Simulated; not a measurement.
## Simulated XPS, UPS and emission spectra of CsClO3

What would valence photoemission of CsClO3 look like, and what sets its shape?

Program: an electronic-structure code. Level of theory: DFT, r2SCAN, plane-wave PAW, default files, scalar-relativistic, in the first sound run; inputs show where later runs differ. Results are calculated unless marked as measured.

### Step 1. The structure

Symmetry: R3m, No. 160, trigonal system. Conventional cell: a = 6.424 Å, b = 6.424 Å, c = 8.254 Å, α = 90.00°, β = 90.00°, γ = 120.00°. Nearest to Cs lie 12 O at 3.22 to 3.56 Å. Nearest to Cl lie 3 O at 1.48 Å. Nearest to O lie 2 Cl at 1.48 to 3.20 Å and 4 Cs at 3.22 to 3.56 Å. Farther neighbours and most contacts between anions are not listed.

### Step 2. Self-consistent run, DOS and bands

The base run gives the projected DOS, from which the spectra are built. The DOS is taken on a denser mesh than the density.

The input, input.yaml:

```yaml
crystal:
  lattice:
    - [3.212, 1.8544490646, 2.7513333333]
    - [-3.212, 1.8544490646, 2.7513333333]
    - [0.0, -3.7088981293, 2.7513333333]
  atoms:
    - { symbol: Cs, position: [0.0, 0.0, 0.0] }
    - { symbol: Cl, position: [0.4652, 0.4652, 0.4652] }
    - { symbol: O, position: [0.1505, 0.5216, 0.5216] }
    - { symbol: O, position: [0.5216, 0.5216, 0.1505] }
    - { symbol: O, position: [0.5216, 0.1505, 0.5216] }
kpoints:
  mp_grid: { grid: [6, 6, 6] }
  band_path:
    path:
      - [[0.0, 0.0, 0.0], [0.5, 0.5, 0.5], [0.530466, 0.469534, 0.5]]
      - [[0.5, -0.469534, 0.469534], [0.5, 0.0, 0.0], [0.0, 0.0, 0.0], [0.484767, -0.484767, 0.0]]
      - [[0.515233, 0.0, 0.484767], [0.5, 0.0, 0.5], [0.0, 0.0, 0.0]]
    npoints: 12
scf:
  occupations: { method: fermi_dirac, width: 0.02 }
  n_extra_bands: 14
hamiltonian:
  xc: r2scan
  pseudopotentials: { kind: paw }
output:
  forces: true
  stress: true
  dos:
    projected: true
    de: 0.05
    e_range: [-30, 12]
    nscf_kmesh: { grid: [10, 10, 10] }
  fatbands: true
  write_density: true
  write_potential: true
  elf: true
  volumetric_format: npy
```

Started as:

```
$ dft run input.yaml --threads 2 --pin off --max-ram 4096MiB --backend cpu --events-out ev --progress --plain --runs-dir out
```

Numbers of over 12 decimals in the logs are rounded to 6 here.

Log:

```text
scf.n_extra_bands = 14 over 17 filled bands (N_el = 34.0): the run solves 31 bands
Engine: dft, aarch64-unknown-linux-gnu
Pseudopotentials: kind: paw
Pseudopotential: Cs, paw, valence charge 9, recommended cutoff 500 eV (meta_gga), Cs.paw
Pseudopotential: Cl, paw, valence charge 7, recommended cutoff 500 eV (meta_gga), Cl.paw
Pseudopotential: O, paw, valence charge 6, recommended cutoff 500 eV (meta_gga), O.paw
Functional definition: r2SCAN
  parameter k0 = 0.174
  parameter k1 = 0.065
  parameter a1 = 4.9479
  exchange = r2scan_x(k0 = k0, k1 = k1, a1 = a1)
  correlation = r2scan_c
Crystal: 5 atoms, lattice volume = 98.330 Å³
Basis set: ecut = 500 eV, 2513 PW (Γ), exchange–correlation on 144×144×144 points (64 copies of the dense FFT grid, shifted against one another)
Bands: 31, of which v1, the nominal top of the filled ones, is band 17 counted from 1 (16 counted from 0)
Symmetry: 6 space group operations
Space group: R3m (ITA 160), of the structure as read, at distance tolerance 4.6e-5 Å
k-points: 32 of 216 (time reversal used)
Non-local potential: Cs, projectors of the file, l = 0: 3, l = 1: 2, l = 2: 2, l = 3: 2
Non-local potential: Cl, projectors of the file, l = 0: 2, l = 1: 2, l = 2: 2
Non-local potential: O, projectors of the file, l = 0: 2, l = 1: 2, l = 2: 1
PAW form: soft (Blöchl's): semilocal exchange-correlation on the pseudo side does not see the compensation charge
PAW frozen core: Cs, regenerated for the run's functional (the file was generated under x = pbe(κ = 0.804, μ = 0.219515), c = pbe(β = 0.066725))
PAW frozen core: Cl, regenerated for the run's functional (the file was generated under x = pbe(κ = 0.804, μ = 0.219515), c = pbe(β = 0.066725))
PAW frozen core: O, regenerated for the run's functional (the file was generated under x = pbe(κ = 0.804, μ = 0.219515), c = pbe(β = 0.066725))
PAW one-centre angular grid: Cs, 302 points (default); XC on 160 Gauss nodes
PAW one-centre angular grid: Cl, 302 points (default); XC on 160 Gauss nodes
PAW one-centre angular grid: O, 302 points (default); XC on 160 Gauss nodes
Initial density: superposition of atomic densities (neutral atoms: chi_scale 0, normalization atom), corrected by the library's trained network
Initial wavefunctions: pseudopotential atomic-orbital guess
Functional: x = r2scan, c = r2scan; τ floored in thin density (d = 2e-4 eV/Å³)
SCF iter   1: F=—  HF=-8471.472428 eV  |F-HF|=—  |Δ(HF+E_count)|=         —  Δρ=8.55e-3  dr2=7.59e-2  dr2_τ=4.18e-1  ethr=1.77e-3  ⟨swp⟩=7.2  Hψ=5591  notcnv=0  defer=75
preconditioner: auto → Resta (q_TF=auto, 2.286 Å⁻¹)  ε∞=2.4  [insulator: Δε(μ)=5.933 eV  Ē_g=18.096 eV  σ=0.020 eV  W_gap=1.00  n_scr=20 (ndim 8)  ℏωp=21.2 eV  f_vac=0.067  D(μ)=0.00/eV (n_scr^D=0)  ε∞_Penn≈2.4]
SCF iter   2: F=—  HF=-8471.517409 eV  |F-HF|=—  |Δ(HF+E_count)|=   4.50e-2  Δρ=4.16e-3  dr2=6.29e-3  dr2_τ=3.18e-3  ethr=2.23e-4  ⟨swp⟩=2.7  Hψ=2063  notcnv=0  defer=175
SCF iter   3: F=—  HF=-8471.515699 eV  |F-HF|=—  |Δ(HF+E_count)|=   1.71e-3  Δρ=1.68e-3  dr2=1.45e-3  dr2_τ=1.57e-4  ethr=1.85e-5  ⟨swp⟩=3.0  Hψ=1627  notcnv=0  defer=175
SCF iter   4: F=—  HF=-8471.515162 eV  |F-HF|=—  |Δ(HF+E_count)|=   5.37e-4  Δρ=3.00e-4  dr2=4.44e-5  dr2_τ=1.34e-5  ethr=4.26e-6  ⟨swp⟩=2.0  Hψ=1403  notcnv=0  defer=175
SCF iter   5: F=—  HF=-8471.515165 eV  |F-HF|=—  |Δ(HF+E_count)|=   3.51e-6  Δρ=6.85e-5  dr2=3.68e-6  dr2_τ=4.46e-7  ethr=1.31e-7  ⟨swp⟩=2.9  Hψ=1565  notcnv=0  defer=175
SCF iter   6: F=—  HF=-8471.515168 eV  |F-HF|=—  |Δ(HF+E_count)|=   2.59e-6  Δρ=1.16e-5  dr2=1.06e-7  dr2_τ=1.58e-8  ethr=1.08e-8  ⟨swp⟩=2.0  Hψ=1265  notcnv=0  defer=175
SCF iter   7: F=-8471.515168 eV  HF=-8471.515168 eV  |F-HF|=2.60e-9  |Δ(HF+E_count)|=   1.35e-7  Δρ=1.66e-6  dr2=2.74e-9  dr2_τ=2.04e-10  ethr=2.94e-10  ⟨swp⟩=14.8  Hψ=7416  notcnv=0
SCF 1 converged in 7 iterations: F = -8471.515168 eV  dr2 = 2.74e-9
  greatest PAW one-centre occupation: 0.918 electrons in one spin orbital (limit 2), on the Cl atom at site 1 (counted from 0), in its partial waves of l = 0
NSCF: frozen V_eff on 87 k-points
NSCF: frozen V_eff on 116 k-points
SCF converged after 7 iterations
Free energy (F): -8471.515168 eV
Harris-Foulkes:  -8471.515168 eV  (|F-HF|=2.60e-9)
Internal energy: -8471.515168 eV  (E = F + TS)
E sigma→0 (E₀):  -8471.515168 eV
Fermi energy:    5.802515 eV
--- Per-component energies (eV) ---
  E_band       = -193.837330
  E_kinetic    = 839.721133
  E_local      = -2093.231371  (includes V_loc(G=0)·N_el)
  E_nonlocal   = 201.296075
  E_hartree    = 770.615756
  E_xc         = -486.406700
  E_vxc        = -591.716367  (∫ρ·V_xc dr)
  E_paw        = -6240.153090  (= ΣΔE_a)
  E_vpaw       = -127.162277  (= ΣTr[D̂ρ^β])
  E_aug_tail   = 0.002954  (compensation charges beyond the density's cutoff)
  E_vtau       = 36.020097  (kinetic-family band-sum trace: ∫τ·v_τ [+ j·A + Jᵃ·Aᵃ] dr)
  E_ewald      = -1463.177576
  E_core_change = -0.182350  (= ΣΔE_core)
  E_smearing   = -0.000000  (= −TS)
  E_closure    = 0.000000  (closes the sum)
  Σ components = -8471.515168   (vs F -8471.515168, Δ=0.00e0)
--- Forces (eV/Å), atoms counted from 1 ---
  atom   1  Cs     0.00000000    -0.00000000     0.01160187
  atom   2  Cl     0.00000000    -0.00000000     0.73288550
  atom   3  O     -0.33201108    -0.19168669    -0.24814981
  atom   4  O      0.00000000     0.38337338    -0.24814981
  atom   5  O      0.33201108    -0.19168669    -0.24814981
  max |Σ_I F_I| component: 3.80e-5 eV/Å
--- Stress (GPa, compression-positive) ---
        1.289354       0.000000       0.000000
       -0.000000       1.289354       0.000000
       -0.000000       0.000000       0.588386
  P = ⅓ Tr σ = 1.0557 GPa (10.557 kbar)
--- Band table (eV; the first three rows and the last of 32) ---
  k-point 0: bands = [... 13 lower, 1.3300, 1.3300, 2.1805, 2.4037, 9.6104, 10.0966, 10.0966, 10.6385, ... 10 higher]
  k-point 1: bands = [... 13 lower, 1.2694, 1.2814, 2.1819, 2.4584, 9.7532, 10.1727, 10.2653, 10.6432, ... 10 higher]
  k-point 2: bands = [... 13 lower, 1.1804, 1.2260, 2.1807, 2.5233, 9.5599, 10.3231, 10.5927, 10.6760, ... 10 higher]
  k-point 31: bands = [... 13 lower, 1.4363, 1.4363, 2.4486, 2.8581, 8.7519, 8.7519, 9.5757, 12.3996, ... 10 higher]
```

It took 1.8 min on 2 threads of Arm Neoverse N1, shared host; peak memory 0.66 GiB.

Numbers from this step:

| Item | Value |
| --- | --- |
| free energy | -8471.5152 eV |
| Fermi energy | 5.803 eV |
| symmetry operations | 6 |
| pressure | 1.056 GPa |
| gap on the k-mesh | 5.894 eV |
| zero of energy | valence-band maximum |
| share of occupied states in no projected shell | 0.0151 of the occupied states in the window |
| gap on the path | 5.894 eV |
| least direct gap on the path | 5.894 eV |
| valence top on path | 0 eV |

Electronic bands along the path, in eV, zero at the valence-band maximum; v1 is the highest filled band, c1 the lowest empty one:

| point | v4 | v3 | v2 | v1 | c1 | c2 |
| --- | --- | --- | --- | --- | --- | --- |
| Γ | -1.53 | -1.53 | -0.68 | -0.45 | 6.75 | 7.24 |
| halfway | -1.53 | -1.53 | -0.55 | -0.34 | 6.73 | 6.73 |
| T | -1.42 | -1.42 | -0.41 | 0.00 | 5.89 | 5.89 |
| halfway | -1.42 | -1.42 | -0.41 | 0.00 | 5.90 | 5.90 |
| H2 | -1.42 | -1.42 | -0.41 | 0.00 | 5.90 | 5.90 |
| jump to H0 | -1.42 | -1.42 | -0.41 | 0.00 | 5.90 | 5.90 |
| halfway | -1.50 | -1.44 | -0.55 | -0.15 | 6.25 | 6.61 |
| L | -1.73 | -1.62 | -0.68 | -0.32 | 6.50 | 7.53 |
| halfway | -1.63 | -1.62 | -0.68 | -0.36 | 6.86 | 7.39 |
| Γ | -1.53 | -1.53 | -0.68 | -0.45 | 6.75 | 7.24 |
| halfway | -1.70 | -1.54 | -0.66 | -0.28 | 6.76 | 7.25 |
| S0 | -1.45 | -1.40 | -0.51 | -0.22 | 6.24 | 6.29 |
| jump to S2 | -1.45 | -1.40 | -0.51 | -0.22 | 6.24 | 6.29 |
| halfway | -1.45 | -1.40 | -0.51 | -0.22 | 6.24 | 6.28 |
| F | -1.45 | -1.40 | -0.51 | -0.22 | 6.24 | 6.28 |
| halfway | -1.67 | -1.46 | -0.61 | -0.32 | 6.77 | 6.89 |
| Γ | -1.53 | -1.53 | -0.68 | -0.45 | 6.75 | 7.24 |

Of the projections kept (Cs s, Cs p, Cl s, Cl p, O s, O p, not projected), the largest for each band there; the rest of the weight can lie on other orbitals:

| point | v4 | v3 | v2 | v1 | c1 | c2 |
| --- | --- | --- | --- | --- | --- | --- |
| Γ | O p 0.93 | O p 0.93 | O p 0.99 | O p 0.73 | Cs s 0.57 | not projected 0.89 |
| T | O p 0.94 | O p 0.94 | O p 1.00 | O p 0.69 | Cl p 0.44 | Cl p 0.44 |
| H2 | O p 0.94 | O p 0.94 | O p 1.00 | O p 0.69 | Cl p 0.44 | Cl p 0.44 |
| H0 | O p 0.94 | O p 0.94 | O p 1.00 | O p 0.69 | Cl p 0.44 | Cl p 0.44 |
| L | O p 0.96 | O p 0.91 | O p 0.99 | O p 0.72 | Cl p 0.37 | not projected 0.45 |
| Γ | O p 0.93 | O p 0.93 | O p 0.99 | O p 0.73 | Cs s 0.57 | not projected 0.89 |

The DOS has structure finer than the step of the table below, so its rows give means over 1 eV, whole bins alone (the curve runs from -27.0 to 14.2 eV). Peaks (eV: height): total -25.5: 17.4, -20.3: 32.0, -19.5: 20, -6.0: 17.1; O 2p -2.7: 13.3, -1.5: 14.8, -0.6: 10.2, -0.2: 6.20; Cs 5p -6.0: 14.5; Cl 3p -20.3: 7.81, -7.4: 2.63, -6.9: 2.43, 6.4: 1.91; O 2s -25.5: 6.44, -20.3: 21.9, -11.3: 3.45.

* holds the states left over by the projection beside any projected weight of its own. Table of DOS by E, zero at the valence-band maximum; means over each step; 7 of 9 lines; values in states/eV/cell:

| E (eV) | total | O 2p | Cs 5p | Cl 3p | O 2s | Cs 6p* | Cl 3s |
| --- | --- | --- | --- | --- | --- | --- | --- |
| -26 | 1.34 | 0.170 | 3.3e-4 | 0.0424 | 0.490 | 0 | 0.593 |
| -25 | 0.660 | 0.0845 | 1.8e-4 | 0.0212 | 0.245 | 0 | 0.295 |
| -24 | 0 | 0 | 0 | 0 | 0 | 0 | 0 |
| -23 | 0 | 0 | 0 | 0 | 0 | 0 | 0 |
| -22 | 0 | 0 | 0 | 0 | 0 | 0 | 0 |
| -21 | 0 | 0 | 0 | 0 | 0 | 0 | 0 |
| -20 | 5.24 | 0.187 | 0.00160 | 0.974 | 2.76 | 0 | 5.4e-4 |
| -19 | 0.761 | 0.00413 | 6.4e-5 | 0.00250 | 0.0109 | 0 | 2.5e-4 |
| -18 | 0 | 0 | 0 | 0 | 0 | 0 | 0 |
| -17 | 0 | 0 | 0 | 0 | 0 | 0 | 0 |
| -16 | 0 | 0 | 0 | 0 | 0 | 0 | 0 |
| -15 | 0 | 0 | 0 | 0 | 0 | 0 | 0 |
| -14 | 0 | 0 | 0 | 0 | 0 | 0 | 0 |
| -13 | 0 | 0 | 0 | 0 | 0 | 0 | 0 |
| -12 | 0.0377 | 0.00661 | 1.2e-4 | 0.00440 | 0.0171 | 1.4e-4 | 0.00916 |
| -11 | 1.96 | 0.335 | 0.0115 | 0.194 | 0.894 | 0.00699 | 0.497 |
| -10 | 0 | 0 | 0 | 0 | 0 | 0 | 0 |
| -9 | 0 | 0 | 0 | 0 | 0 | 0 | 0 |
| -8 | 0.646 | 0.253 | 0.0682 | 0.245 | 0.0522 | 0.00774 | 0.00395 |
| -7 | 5.35 | 2.48 | 0.486 | 1.41 | 0.855 | 0.0752 | 0.0159 |
| -6 | 6.00 | 0.431 | 5.17 | 0.204 | 0.149 | 0.0149 | 0.00478 |
| -5 | 0 | 0 | 0 | 0 | 0 | 0 | 0 |
| -4 | 0 | 0 | 0 | 0 | 0 | 0 | 0 |
| -3 | 4.00 | 3.64 | 0 | 0.00904 | 0.00559 | 0.309 | 4.3e-4 |
| -2 | 2.40 | 2.23 | 0 | 0.0389 | 0.00302 | 0.107 | 0.00199 |
| -1 | 3.21 | 3.07 | 0 | 0.0334 | 0.00221 | 0.0949 | 0.00157 |
| 0 | 2.39 | 1.82 | 0 | 0.253 | 0.00270 | 0.127 | 0.150 |
| 1 | 0 | 0 | 0 | 0 | 0 | 0 | 0 |
| 2 | 0 | 0 | 0 | 0 | 0 | 0 | 0 |
| 3 | 0 | 0 | 0 | 0 | 0 | 0 | 0 |
| 4 | 0 | 0 | 0 | 0 | 0 | 0 | 0 |
| 5 | 0 | 0 | 0 | 0 | 0 | 0 | 0 |
| 6 | 1.69 | 0.533 | 0 | 0.680 | 0.101 | 0.311 | 0.00903 |
| 7 | 2.95 | 0.819 | 0 | 0.916 | 0.160 | 0.791 | 0.0621 |
| 8 | 3.19 | 0.504 | 0 | 0.376 | 0.0708 | 1.83 | 0.105 |
| 9 | 3.92 | 0.389 | 0 | 0.154 | 0.0318 | 2.75 | 0.126 |
| 10 | 4.84 | 0.218 | 0 | 0.0995 | 0.0143 | 4.20 | 0.0616 |
| 11 | 1.35 | 0.0336 | 0 | 0.0146 | 0.00323 | 1.11 | 0.00637 |
| 12 | 1.56 | 0.0270 | 0 | 0.00778 | 0.00339 | 1.42 | 0.00329 |
| 13 | 1.82 | 0.0341 | 0 | 0.0119 | 0.00292 | 1.73 | 0.00574 |

This run's widths, added to any smearing of the DOS itself: Gaussian 0.15 eV, Lorentzian 0.05 eV plus 0.03 an eV of depth. The intensity by binding energy, zero at the valence-band maximum; values in % of the maximum within 13 eV:

| binding energy (eV) | 60 eV | 1486.7 eV | 5950 eV | 9251.7 eV |
| --- | --- | --- | --- | --- |
| 0 | 9.64 | 2.21 | 1.20 | 1.15 |
| 2 | 5.07 | 0.443 | 0.236 | 0.231 |
| 4 | 0.989 | 0.782 | 0.697 | 0.696 |
| 6 | 15.8 | 95.1 | 94.9 | 94.9 |
| 8 | 2.66 | 2.29 | 1.49 | 1.44 |
| 10 | 0.645 | 0.988 | 0.626 | 0.608 |
| 12 | 1.36 | 2.28 | 1.31 | 1.25 |
| 14 | 0.200 | 0.395 | 0.310 | 0.342 |
| 16 | 0.196 | 0.515 | 0.489 | 0.584 |
| 18 | 0.513 | 1.89 | 2.13 | 2.66 |
| 20 | 10.8 | 25.5 | 19.6 | 22.6 |
| 22 | 0.815 | 1.80 | 1.28 | 1.42 |
| 24 | 0.642 | 1.43 | 0.958 | 0.981 |
| 26 | 3.49 | 7.59 | 4.74 | 4.56 |

Maxima picked by a test of local sharpness, so broad peaks and shoulders can be missing; peaks within 0.45 eV of a curve's cut are left out. Valence peaks, by row:

| photon energy (eV) | binding energy (eV) | height (% of the maximum within 13 eV) | main shell | its share (%) |
| --- | --- | --- | --- | --- |
| 60 | 25.55 | 7.201 | O 2s | 44.9 |
| 60 | 20.3 | 17.8 | O 2s | 81.09 |
| 60 | 11.3 | 13.85 | O 2s | 49.64 |
| 60 | 7.399 | 21.42 | O 2p | 77.19 |
| 60 | 6.849 | 41.56 | O 2p | 77.06 |
| 60 | 5.999 | 16.2 | O 2p | 51.48 |
| 60 | 2.799 | 79.5 | O 2p | 99.78 |
| 60 | 1.499 | 100 | O 2p | 99.57 |
| 60 | 0.5989 | 66.29 | O 2p | 99.82 |
| 60 | 0.2489 | 51.12 | O 2p | 94.94 |
| 1487 | 25.55 | 15.67 | Cl 3s | 59.82 |
| 1487 | 20.3 | 33.68 | O 2s | 78.93 |
| 1487 | 19.55 | 30.79 | Cs 5s | 82.26 |
| 1487 | 11.3 | 23.25 | O 2s | 54.48 |
| 1487 | 7.399 | 15.15 | Cs 5p | 36.63 |
| 1487 | 6.849 | 28.08 | O 2s | 43.12 |
| 1487 | 5.949 | 100 | Cs 5p | 95.63 |
| 1487 | 1.499 | 4.703 | O 2p | 73.53 |
| 1487 | 0.2489 | 11.04 | Cl 3s | 58.93 |
| 5950 | 25.55 | 9.739 | Cl 3s | 72.87 |
| 5950 | 19.5 | 42.24 | Cs 5s | 95.33 |
| 5950 | 11.25 | 12.73 | Cl 3s | 55.13 |
| 5950 | 7.399 | 8.616 | Cs 5p | 66.34 |
| 5950 | 6.849 | 16.22 | Cs 5p | 62.56 |
| 5950 | 5.949 | 100 | Cs 5p | 98.46 |
| 5950 | 0.2489 | 5.862 | Cl 3s | 84.03 |
| 9252 | 25.55 | 9.34 | Cl 3s | 75.41 |
| 9252 | 19.5 | 54.64 | Cs 5s | 96.93 |
| 9252 | 11.25 | 11.84 | Cl 3s | 58.83 |
| 9252 | 7.399 | 8.077 | Cs 5p | 70.93 |
| 9252 | 6.849 | 15.14 | Cs 5p | 67.2 |
| 9252 | 5.949 | 100 | Cs 5p | 98.7 |
| 9252 | 0.2489 | 5.647 | Cl 3s | 86.58 |

The intensity has structure finer than the step of the table below, so its rows give means over 2 eV, whole bins alone (the curve runs from -27.0 to 1.38 eV). Peaks (eV: height): Cl K-beta -20.3: 54.9, -7.0: 100, -0.2: 25.8; Cl K-beta, E along x -20.3: 82.1, -6.9: 85.7; Cl K-beta, E along y -20.3: 82.1, -6.9: 85.7; Cl K-beta, E along z -11.3: 43.4, -7.4: 171, -0.2: 74.6; Cl L2,3 -25.5: 99.4, -11.2: 90.1, -0.2: 50.3.

Shapes are the site's partial DOS without matrix elements, which overweights lines from ligand s bands. Table of intensity by emission energy less the core level's binding energy, zero at the valence-band maximum; means over each step; 7 of 9 lines; values in % of the unpolarised maximum:

| emission energy less the core level's binding energy (eV) | Cl K-beta | Cl K-beta, E along x | Cl K-beta, E along y | Cl K-beta, E along z | Cl L2,3 | O K | O K, E along x |
| --- | --- | --- | --- | --- | --- | --- | --- |
| -26 | 2.85 | 1.10 | 1.10 | 6.34 | 50.0 | 1.40 | 1.86 |
| -24 | 2.59 | 2.64 | 2.64 | 2.50 | 11.8 | 0.399 | 0.521 |
| -22 | 9.50 | 13.9 | 13.9 | 0.745 | 1.72 | 0.258 | 0.314 |
| -20 | 35.1 | 52.3 | 52.3 | 0.698 | 0.780 | 1.19 | 1.45 |
| -18 | 5.13 | 7.31 | 7.31 | 0.771 | 0.488 | 0.160 | 0.186 |
| -16 | 1.82 | 2.14 | 2.14 | 1.19 | 0.485 | 0.113 | 0.122 |
| -14 | 1.76 | 1.28 | 1.28 | 2.72 | 1.03 | 0.180 | 0.187 |
| -12 | 8.08 | 1.35 | 1.35 | 21.6 | 29.5 | 2.07 | 2.01 |
| -10 | 7.27 | 2.71 | 2.71 | 16.4 | 9.06 | 1.09 | 1.11 |
| -8 | 47.8 | 27.6 | 27.6 | 88.3 | 1.63 | 10.6 | 11.9 |
| -6 | 44.8 | 38.4 | 38.4 | 57.5 | 1.20 | 13.8 | 16.1 |
| -4 | 4.82 | 3.68 | 3.68 | 7.11 | 0.221 | 8.22 | 8.75 |
| -2 | 6.02 | 5.61 | 5.61 | 6.83 | 0.528 | 49.3 | 43.9 |
| 0 | 12.8 | 1.48 | 1.48 | 35.5 | 11.9 | 27.0 | 23.4 |

Window up to 14.2 eV. Shell moments, by row:

| element | shell | occupied states an atom | centre of occupied part (eV) | rms width of occupied part (eV) | centre up to the window's top (eV) | rms width up to the window's top (eV) |
| --- | --- | --- | --- | --- | --- | --- |
| Cs | 5s | 1.958 | -19.52 | 0.1238 | -19.52 | 0.1238 |
| Cs | 6s | 0.2702 | -10.16 | 8.874 | 6.428 | 7.695 |
| Cs | 5p | 5.742 | -6.076 | 0.5293 | -6.076 | 0.5293 |
| Cs | 6p* | 0.7427 | -2.614 | 2.127 | 9.936 | 3.419 |
| Cl | 3s | 1.573 | -18.2 | 8.909 | -12.96 | 13.31 |
| Cl | 3p | 3.431 | -10.75 | 6.923 | -3.554 | 10.37 |
| O | 2s | 1.83 | -16.87 | 6.416 | -15.25 | 8.677 |
| O | 2p | 4.907 | -3.637 | 4.387 | -1.913 | 5.794 |

The broadened DOS, unweighted empty DOS has structure finer than the step of the table below, so its rows give means over 0.5 eV, whole bins alone (the curve runs from -0.974 to 13.5 eV). Peaks (eV: height): 6.53: 3.69, 10.13: 5.35, 12.33: 2.49.

Broadened DOS, unweighted empty DOS against E, zero at the valence-band maximum; means over each step:

| E (eV) | broadened DOS, unweighted empty DOS (states/eV/cell) |
| --- | --- |
| 5.0 | 1.2e-4 |
| 5.5 | 0.0654 |
| 6.0 | 1.46 |
| 6.5 | 3.48 |
| 7.0 | 2.83 |
| 7.5 | 3.11 |
| 8.0 | 3.04 |
| 8.5 | 3.58 |
| 9.0 | 3.97 |
| 9.5 | 4.07 |
| 10.0 | 5.03 |
| 10.5 | 3.46 |
| 11.0 | 1.32 |
| 11.5 | 0.675 |
| 12.0 | 1.62 |
| 12.5 | 2.19 |
| 13.0 | 1.60 |

ELF in the ac plane of the conventional cell at fractional y = 0.000, with atoms of Cs and Cl within 0.2 Å of it. It is the smooth field of the valence electrons, not physical close to the nuclei.

Values, 12 rows by 16 columns, each cell a mean:
```
0.41 0.73 0.86 0.58 0.09 0.06 0.28 0.45 0.49 0.37 0.14 0.03 0.34 0.81 0.84 0.53
0.83 0.76 0.49 0.14 0.04 0.06 0.03 0.02 0.02 0.03 0.05 0.05 0.07 0.34 0.67 0.81
0.21 0.12 0.03 0.11 0.31 0.35 0.17 0.04 0.02 0.09 0.29 0.37 0.19 0.04 0.07 0.18
0.13 0.05 0.02 0.11 0.29 0.29 0.13 0.03 0.02 0.07 0.23 0.32 0.19 0.04 0.02 0.10
0.87 0.66 0.20 0.02 0.04 0.05 0.03 0.02 0.02 0.02 0.04 0.05 0.02 0.08 0.46 0.82
0.92 0.83 0.44 0.18 0.16 0.07 0.01 0.01 0.01 0.01 0.03 0.13 0.18 0.28 0.70 0.90
0.46 0.64 0.61 0.64 0.67 0.38 0.05 0.01 0.01 0.02 0.20 0.60 0.68 0.60 0.65 0.55
0.45 0.47 0.60 0.76 0.72 0.32 0.04 0.03 0.04 0.02 0.15 0.60 0.77 0.67 0.50 0.45
0.06 0.11 0.29 0.44 0.31 0.07 0.01 0.02 0.03 0.02 0.03 0.19 0.41 0.38 0.17 0.07
0.28 0.20 0.09 0.03 0.02 0.06 0.21 0.32 0.34 0.27 0.12 0.02 0.02 0.06 0.16 0.25
0.84 0.83 0.69 0.27 0.04 0.34 0.74 0.83 0.84 0.80 0.55 0.09 0.11 0.55 0.80 0.84
0.23 0.64 0.87 0.60 0.09 0.29 0.74 0.82 0.81 0.80 0.52 0.08 0.34 0.83 0.80 0.36
```
Columns run along a (6.4 Å), rows up along c (8.3 Å), edges of the conventional cell, whose origin can differ from the input's. Atoms in or near the plane, at fractional coordinates: Cs at (0.00, 0.00), Cl at (0.00, 0.47).

(Part 1 of 3 ends here.)

[Logs are printed without paths, hosts, clocks, repeated set-up lines and the standing remarks that a program may print on its own settings, such as how far it seeks lower states.]

[Hosts, paths, dates, database ids (printed as entryN), source tags and the programs' standing remarks are cut or masked in the printed files.]

[Maps of the electrostatic potential energy from the program leave out the sawtooth potential of an applied field or a dipole correction, so their vacuum need not be flat; work functions include it.]

[Peak lists hold at most the 14 tallest peaks of each spectrum; further lines can be left out.]
